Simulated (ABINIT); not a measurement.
Two runs on SnSe2 (P-3m1).

```xyz
3
Lattice="3.8110 0.0000 0.0000 -1.9055 3.3004 0.0000 0.0000 0.0000 6.1360" Properties=species:S:1:pos:R:3 pbc="T T T"
Sn    0.0000    0.0000    0.0000
Se    0.0000    2.2003    1.5279
Se    1.9055    1.1001    4.6081
```

The cell and positions come from the Crystallography Open Database and are kept as given unless a step says otherwise.

The first (ABINIT, G0W0 on PBEsol, norm-conserving files, 3×3×2 mesh, 140 bands, screening to 106.1 eV, Godby-Needs plasmon pole) moved the gap on the mesh from 1.00 eV to 1.63 eV.

**Question.** What gap does the second give (ABINIT, evGW0 on PBEsol, norm-conserving files, 3×3×2 mesh, 140 bands, screening to 106.1 eV, Godby-Needs plasmon pole, carried to self-consistency)?

1.70 eV, that is +0.07 eV from the first. Updating the levels in G widens the gap a little.

A denser mesh or path gives a starting gap of 0.67 eV: the GW mesh misses a band edge, so its gaps are not the fundamental one.

The 3×3×2 mesh is coarse for this cell, which bears on the long-range parts of exchange and screening.

Wall times in the study that this comes from, which may hold more runs than are used here (ABINIT, PBEsol, SnSe2, 3 atoms, cutoff 48 Ha), all on 4 MPI ranks of Arm Neoverse V1, shared host:

| run | k-mesh | bands | screening cutoff | frequencies | runs | wall time |
| --- | --- | --- | --- | --- | --- | --- |
| SCF | 6×6×4 | – | – | – | 1 | 93 s |
| states at fixed density | 3×3×2 | 154 | – | – | 1 | 75 s |
| screening | 3×3×2 | 140 | 3.9 Ha | plasmon pole | 1 | 52 s |
| G0W0 self-energy | 3×3×2 | 140 | 3.9 Ha | plasmon pole | 1 | 8.8 s |
| evGW0 self-energy, one cycle | 3×3×2 | 140 | 3.9 Ha | plasmon pole | 3 | 53 s each |

Each time is that of one step. Some steps read the files of earlier runs, which need not all be listed here.

[Paths, hosts, dates, memory and timing lines, banners, echoed tables and standing remarks are left out of the program output.]

[Logs are printed without paths, hosts, clocks, repeated set-up lines and the standing remarks that a program may print on its own settings, such as how far it seeks lower states.]

[Runs of the session that timed out or met a known fault of the program may be left out.]

[Hosts, paths, dates, database ids (printed as entryN), source tags and the programs' standing remarks are cut or masked in the printed files.]

[G0W0 gaps are taken among the corrected bands and points alone; a level outside them can change the order at an edge.]

[Where the unnamed code stands beside ABINIT at settings called matched, ABINIT's density can come from a denser mesh and the files from another edition; pairs whose starting gaps differed by over 0.03 eV were left out, so agreement reads better than it is.]
